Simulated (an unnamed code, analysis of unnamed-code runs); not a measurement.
# Ba2ZnF6 (I4/mmm): the host for defect calculations, part 2 of 3

Aim: the runs on the perfect crystal Ba2ZnF6 (I4/mmm) that a defect calculation needs first.

unnamed code; plane-wave PAW DFT, PBEsol; single point of the host's primitive cell on a dense mesh; PAW set soft_1 (the session's first sound run).

So far: The starting structure; Primitive cell on a dense mesh; Self-consistent run.

## 4. Defect free supercell relaxed from its symmetric sites

This cell, the one that will hold the defects, is built from the relaxed host. Its coarser k-points can move the atoms a little, so it is relaxed from the symmetric sites, as the reference for the test of stability.

This step: plane-wave PAW DFT, PBEsol; relaxation of the defect-free supercell from its symmetric sites; PAW set soft_1 (unnamed code).

The input, pristine.symmetric/input.yaml:

```yaml
crystal:
  lattice:
    - [0.0, -8.2155958734, 0.0]
    - [12.3233938101, 0.0, 0.0]
    - [-2.0538989683, 2.0538989683, 7.9257012594]
  atoms:
    - { symbol: Ba, position: [0.4244202894, 0.2829468596, 0.6976811579] }
    - { symbol: Ba, position: [0.0755797106, 0.0503864737, 0.3023188421] }
    - { symbol: Zn, position: [0.25, 0.1666666667, 0.0] }
    - { symbol: F, position: [0.3111772528, 0.2074515018, 0.2447090109] }
    - { symbol: F, position: [0.1888227472, 0.1258818315, 0.7552909891] }
    - { symbol: F, position: [0.25, 0.0, 0.0] }
    - { symbol: F, position: [0.125, 0.25, 0.5] }
    - { symbol: F, position: [0.375, 0.0833333333, 0.5] }
    - { symbol: F, position: [0.0, 0.1666666667, 0.0] }
    - { symbol: Ba, position: [0.4244202894, 0.616280193, 0.6976811579] }
    - { symbol: Ba, position: [0.0755797106, 0.383719807, 0.3023188421] }
    - { symbol: Zn, position: [0.25, 0.5, 0.0] }
    - { symbol: F, position: [0.3111772528, 0.5407848352, 0.2447090109] }
    - { symbol: F, position: [0.1888227472, 0.4592151648, 0.7552909891] }
    - { symbol: F, position: [0.25, 0.3333333333, 0.0] }
    - { symbol: F, position: [0.125, 0.5833333333, 0.5] }
    - { symbol: F, position: [0.375, 0.4166666667, 0.5] }
    - { symbol: F, position: [0.0, 0.5, 0.0] }
    - { symbol: Ba, position: [0.4244202894, 0.9496135263, 0.6976811579] }
    - { symbol: Ba, position: [0.0755797106, 0.7170531404, 0.3023188421] }
    - { symbol: Zn, position: [0.25, 0.8333333333, 0.0] }
    - { symbol: F, position: [0.3111772528, 0.8741181685, 0.2447090109] }
    - { symbol: F, position: [0.1888227472, 0.7925484982, 0.7552909891] }
    - { symbol: F, position: [0.25, 0.6666666667, 0.0] }
    - { symbol: F, position: [0.125, 0.9166666667, 0.5] }
    - { symbol: F, position: [0.375, 0.75, 0.5] }
    - { symbol: F, position: [0.0, 0.8333333333, 0.0] }
    - { symbol: Ba, position: [0.9244202894, 0.2829468596, 0.6976811579] }
    - { symbol: Ba, position: [0.5755797106, 0.0503864737, 0.3023188421] }
    - { symbol: Zn, position: [0.75, 0.1666666667, 0.0] }
    - { symbol: F, position: [0.8111772528, 0.2074515018, 0.2447090109] }
    - { symbol: F, position: [0.6888227472, 0.1258818315, 0.7552909891] }
    - { symbol: F, position: [0.75, 0.0, 0.0] }
    - { symbol: F, position: [0.625, 0.25, 0.5] }
    - { symbol: F, position: [0.875, 0.0833333333, 0.5] }
    - { symbol: F, position: [0.5, 0.1666666667, 0.0] }
    - { symbol: Ba, position: [0.9244202894, 0.616280193, 0.6976811579] }
    - { symbol: Ba, position: [0.5755797106, 0.383719807, 0.3023188421] }
    - { symbol: Zn, position: [0.75, 0.5, 0.0] }
    - { symbol: F, position: [0.8111772528, 0.5407848352, 0.2447090109] }
    - { symbol: F, position: [0.6888227472, 0.4592151648, 0.7552909891] }
    - { symbol: F, position: [0.75, 0.3333333333, 0.0] }
    - { symbol: F, position: [0.625, 0.5833333333, 0.5] }
    - { symbol: F, position: [0.875, 0.4166666667, 0.5] }
    - { symbol: F, position: [0.5, 0.5, 0.0] }
    - { symbol: Ba, position: [0.9244202894, 0.9496135263, 0.6976811579] }
    - { symbol: Ba, position: [0.5755797106, 0.7170531404, 0.3023188421] }
    - { symbol: Zn, position: [0.75, 0.8333333333, 0.0] }
    - { symbol: F, position: [0.8111772528, 0.8741181685, 0.2447090109] }
    - { symbol: F, position: [0.6888227472, 0.7925484982, 0.7552909891] }
    - { symbol: F, position: [0.75, 0.6666666667, 0.0] }
    - { symbol: F, position: [0.625, 0.9166666667, 0.5] }
    - { symbol: F, position: [0.875, 0.75, 0.5] }
    - { symbol: F, position: [0.5, 0.8333333333, 0.0] }
basis:
  ecutwfc: 420
  xc_grid: 2
hamiltonian:
  xc: pbesol
  pseudopotentials: { kind: paw, paw: { folder: soft_1 }, xc_functional: pbe }
kpoints:
  mp_grid: { grid: [1, 1, 1] }
scf:
  occupations: { method: fermi_dirac, width: 0.01 }
  max_iter: 80
output:
  forces: true
relax:
  f_tol: 0.01
  max_steps: 60
  escape_saddle: false
checkpoint:
  write: "../pristine.symmetric.run"
  compress: false
  write_wavefunctions: false
  write_every: 100000
```

Run with:

```bash
dft run input.yaml --threads 4 --pin off --max-ram 7536MiB --backend cpu --events-out ev --progress --plain --runs-dir out
```

Numbers of over 12 decimals in the logs are rounded to 6 here.

The program printed:

```text
[...]
Crystal: 54 atoms, lattice volume = 802.430 Å³
Basis set: ecut = 420 eV, 15695 PW (Γ), exchange–correlation on 120×180×120 points (8 copies of the dense FFT grid, shifted against one another)
Bands: 276, of which v1, the nominal top of the filled ones, is band 222 counted from 1 (221 counted from 0)
Symmetry: 12 space group operations
[...]
k-points: 1
[...]
SCF iter   1: F=—  HF=-118995.019955 eV  |F-HF|=—  |Δ(HF+E_count)|=         —  Δρ=1.78e-1  dr2=2.06e2  ethr=3.10e-3  ⟨swp⟩=8.0  Hψ=1382  notcnv=0  defer=33
[...]
SCF iter  12: F=-118935.386665 eV  HF=-118935.386664 eV  |F-HF|=3.66e-8  |Δ(HF+E_count)|=   7.16e-7  Δρ=4.22e-6  dr2=1.77e-7  ethr=5.63e-10  ⟨swp⟩=2.0  Hψ=900  notcnv=0
SCF 1 converged in 12 iterations: F = -118935.386665 eV  dr2 = 1.77e-7
[...]
relax step   1: F+E_penalty+E_count = -118935.38666452 eV  Δ(F+E_penalty+E_count) = +0.000e0 eV  max|allowed force component| = 2.277e-2 eV/Å  Δτ_max = 0.0000 Å  (12 SCF iters, dr2 threshold 2.50e-6 eV, accepted)
[... the SCF cycles and remarks between the steps are left out from here to the last step ...]
relax step   2: F+E_penalty+E_count = -118935.38510586 eV  Δ(F+E_penalty+E_count) = +1.559e-3 eV  max|allowed force component| = 6.805e-2 eV/Å  Δτ_max = 0.0084 Å  (7 SCF iters, rejected (line search))
relax step   3: F+E_penalty+E_count = -118935.38766395 eV  Δ(F+E_penalty+E_count) = -9.994e-4 eV  max|allowed force component| = 7.267e-3 eV/Å  Δτ_max = 0.0041 Å  (7 SCF iters, accepted)
SCF iter   1: F=—  HF=-118935.386803 eV  |F-HF|=—  |Δ(HF+E_count)|=         —  Δρ=1.32e-4  dr2=4.87e-5  ethr=5.30e-7  ⟨swp⟩=3.0  Hψ=547  notcnv=0  defer=46
[...]
SCF iter   5: F=-118935.387749 eV  HF=-118935.387749 eV  |F-HF|=6.40e-10  |Δ(HF+E_count)|=   2.28e-8  Δρ=9.91e-7  dr2=7.15e-9  ethr=2.25e-11  ⟨swp⟩=4.0  Hψ=701  notcnv=0
SCF 4 converged in 5 iterations: F = -118935.387749 eV  dr2 = 7.15e-9
relax step   4: F+E_penalty+E_count = -118935.38774943 eV  Δ(F+E_penalty+E_count) = -8.549e-5 eV  max|allowed force component| = 1.666e-3 eV/Å  Δτ_max = 0.0017 Å  (5 SCF iters, accepted)
SCF converged after 5 iterations
Free energy (F): -118935.387749 eV
[...]
Internal energy: -118935.387749 eV  (E = F + TS)
E sigma→0 (E₀):  -118935.387749 eV
Fermi energy:    8.181879 eV
[...]
--- Forces (eV/Å), atoms counted from 1 ---
  atom   1  Ba     0.00005717    -0.00015090    -0.00166611
  atom   2  Ba    -0.00005717     0.00015090     0.00166611
  atom   3  Zn     0.00000000     0.00000000     0.00000000
  atom   4  F     -0.00003770    -0.00016170    -0.00104790
  atom   5  F      0.00003770     0.00016170     0.00104790
  atom   6  F      0.00000000     0.00000000    -0.00000000
  atom   7  F      0.00037731     0.00042892    -0.00086003
  atom   8  F     -0.00037731    -0.00042892     0.00086003
  atom   9  F      0.00000000     0.00000000     0.00000000
  atom  10  Ba     0.00005717    -0.00015090    -0.00166611
  atom  11  Ba    -0.00005717     0.00015090     0.00166611
  atom  12  Zn     0.00000000     0.00000000    -0.00000000
  atom  13  F     -0.00003770    -0.00016170    -0.00104790
  atom  14  F      0.00003770     0.00016170     0.00104790
  atom  15  F      0.00000000     0.00000000     0.00000000
  atom  16  F      0.00037731     0.00042892    -0.00086003
  atom  17  F     -0.00037731    -0.00042892     0.00086003
  atom  18  F      0.00000000     0.00000000    -0.00000000
  atom  19  Ba     0.00005717    -0.00015090    -0.00166611
  atom  20  Ba    -0.00005717     0.00015090     0.00166611
  atom  21  Zn     0.00000000     0.00000000     0.00000000
  atom  22  F     -0.00003770    -0.00016170    -0.00104790
  atom  23  F      0.00003770     0.00016170     0.00104790
  atom  24  F      0.00000000    -0.00000000     0.00000000
  atom  25  F      0.00037731     0.00042892    -0.00086003
  atom  26  F     -0.00037731    -0.00042892     0.00086003
  atom  27  F      0.00000000     0.00000000     0.00000000
  atom  28  Ba     0.00005717    -0.00015090    -0.00166611
  atom  29  Ba    -0.00005717     0.00015090     0.00166611
  atom  30  Zn     0.00000000    -0.00000000     0.00000000
  atom  31  F     -0.00003770    -0.00016170    -0.00104790
  atom  32  F      0.00003770     0.00016170     0.00104790
  atom  33  F      0.00000000     0.00000000    -0.00000000
  atom  34  F      0.00037731     0.00042892    -0.00086003
  atom  35  F     -0.00037731    -0.00042892     0.00086003
  atom  36  F     -0.00000000     0.00000000    -0.00000000
  atom  37  Ba     0.00005717    -0.00015090    -0.00166611
  atom  38  Ba    -0.00005717     0.00015090     0.00166611
  atom  39  Zn    -0.00000000    -0.00000000     0.00000000
  atom  40  F     -0.00003770    -0.00016170    -0.00104790
  atom  41  F      0.00003770     0.00016170     0.00104790
  atom  42  F      0.00000000    -0.00000000     0.00000000
  atom  43  F      0.00037731     0.00042892    -0.00086003
  atom  44  F     -0.00037731    -0.00042892     0.00086003
  atom  45  F      0.00000000    -0.00000000    -0.00000000
  atom  46  Ba     0.00005717    -0.00015090    -0.00166611
  atom  47  Ba    -0.00005717     0.00015090     0.00166611
  atom  48  Zn     0.00000000     0.00000000     0.00000000
  atom  49  F     -0.00003770    -0.00016170    -0.00104790
  atom  50  F      0.00003770     0.00016170     0.00104790
  atom  51  F      0.00000000     0.00000000     0.00000000
  atom  52  F      0.00037731     0.00042892    -0.00086003
  atom  53  F     -0.00037731    -0.00042892     0.00086003
  atom  54  F     -0.00000000     0.00000000     0.00000000
  max |Σ_I F_I| component: 6.51e-19 eV/Å
--- Relaxed structure (4 steps of the walk, 3 accepted, 0 SCFs on fresh bases) ---
  F+E_penalty+E_count = -118935.38774943 eV   max|allowed force component| = 1.666e-3 eV/Å
  atoms:
    - { symbol: Ba, position: [0.424575, 0.283046, 0.697946] }
    - { symbol: Ba, position: [0.075425, 0.050287, 0.302054] }
    - { symbol: Zn, position: [0.25, 0.166667, 0] }
    - { symbol: F, position: [0.311159, 0.207410, 0.244674] }
    - { symbol: F, position: [0.188841, 0.125924, 0.755326] }
    - { symbol: F, position: [0.25, 0, 0] }
    - { symbol: F, position: [0.124900, 0.249847, 0.499275] }
    - { symbol: F, position: [0.375100, 0.083486, 0.500725] }
    - { symbol: F, position: [0, 0.166667, 0] }
    - { symbol: Ba, position: [0.424575, 0.616380, 0.697946] }
    - { symbol: Ba, position: [0.075425, 0.383620, 0.302054] }
    - { symbol: Zn, position: [0.25, 0.5, 0] }
    - { symbol: F, position: [0.311159, 0.540743, 0.244674] }
    - { symbol: F, position: [0.188841, 0.459257, 0.755326] }
    - { symbol: F, position: [0.25, 0.333333, 0] }
    - { symbol: F, position: [0.124900, 0.583181, 0.499275] }
    - { symbol: F, position: [0.375100, 0.416819, 0.500725] }
    - { symbol: F, position: [0, 0.5, 0] }
    - { symbol: Ba, position: [0.424575, 0.949713, 0.697946] }
    - { symbol: Ba, position: [0.075425, 0.716954, 0.302054] }
    - { symbol: Zn, position: [0.25, 0.833333, 0] }
    - { symbol: F, position: [0.311159, 0.874076, 0.244674] }
    - { symbol: F, position: [0.188841, 0.792590, 0.755326] }
    - { symbol: F, position: [0.25, 0.666667, 0] }
    - { symbol: F, position: [0.124900, 0.916514, 0.499275] }
    - { symbol: F, position: [0.375100, 0.750153, 0.500725] }
    - { symbol: F, position: [0, 0.833333, 0] }
    - { symbol: Ba, position: [0.924575, 0.283046, 0.697946] }
    - { symbol: Ba, position: [0.575425, 0.050287, 0.302054] }
    - { symbol: Zn, position: [0.750000, 0.166667, 0] }
    - { symbol: F, position: [0.811159, 0.207410, 0.244674] }
    - { symbol: F, position: [0.688841, 0.125924, 0.755326] }
    - { symbol: F, position: [0.750000, 0, 0] }
    - { symbol: F, position: [0.624900, 0.249847, 0.499275] }
    - { symbol: F, position: [0.875100, 0.083486, 0.500725] }
    - { symbol: F, position: [0.5, 0.166667, 0] }
    - { symbol: Ba, position: [0.924575, 0.616380, 0.697946] }
    - { symbol: Ba, position: [0.575425, 0.383620, 0.302054] }
    - { symbol: Zn, position: [0.750000, 0.5, 0] }
    - { symbol: F, position: [0.811159, 0.540743, 0.244674] }
    - { symbol: F, position: [0.688841, 0.459257, 0.755326] }
    - { symbol: F, position: [0.750000, 0.333333, 0] }
    - { symbol: F, position: [0.624900, 0.583181, 0.499275] }
    - { symbol: F, position: [0.875100, 0.416819, 0.500725] }
    - { symbol: F, position: [0.5, 0.5, 0] }
    - { symbol: Ba, position: [0.924575, 0.949713, 0.697946] }
    - { symbol: Ba, position: [0.575425, 0.716954, 0.302054] }
    - { symbol: Zn, position: [0.750000, 0.833333, 0] }
    - { symbol: F, position: [0.811159, 0.874076, 0.244674] }
    - { symbol: F, position: [0.688841, 0.792590, 0.755326] }
    - { symbol: F, position: [0.750000, 0.666667, 0] }
    - { symbol: F, position: [0.624900, 0.916514, 0.499275] }
    - { symbol: F, position: [0.875100, 0.750153, 0.500725] }
    - { symbol: F, position: [0.5, 0.833333, 0] }
```

Run time: 21 s. Hardware: 4 threads of Arm Neoverse V1, shared host; peak memory 1 GiB; 78 s of CPU time.

Relaxation path:

| step | energy less that of the first step (eV) | largest force component (eV/Å) |
| --- | --- | --- |
| 1 | 0.0000 | 0.0228 |
| 2 | 0.0016 | 0.0680 |
| 3 | -0.0010 | 0.0073 |
| 4 | -0.0011 | 0.0017 |

Relaxation step 2 was tried and not accepted.

Forces are held to the 12 operations that the run works with; a distortion that breaks them can't arise in this run.

[end of part 2 of 3]

[Logs are printed without paths, hosts, clocks, repeated set-up lines and the standing remarks that a program may print on its own settings, such as how far it seeks lower states.]

[Hosts, paths, dates, database ids (printed as entryN), source tags and the programs' standing remarks are cut or masked in the printed files.]

[Runs of the host that timed out are not shown.]

[For some hosts the program warned that the k-mesh of the response run may be too coarse for force constants and the static dielectric constant; such warnings are not always shown.]
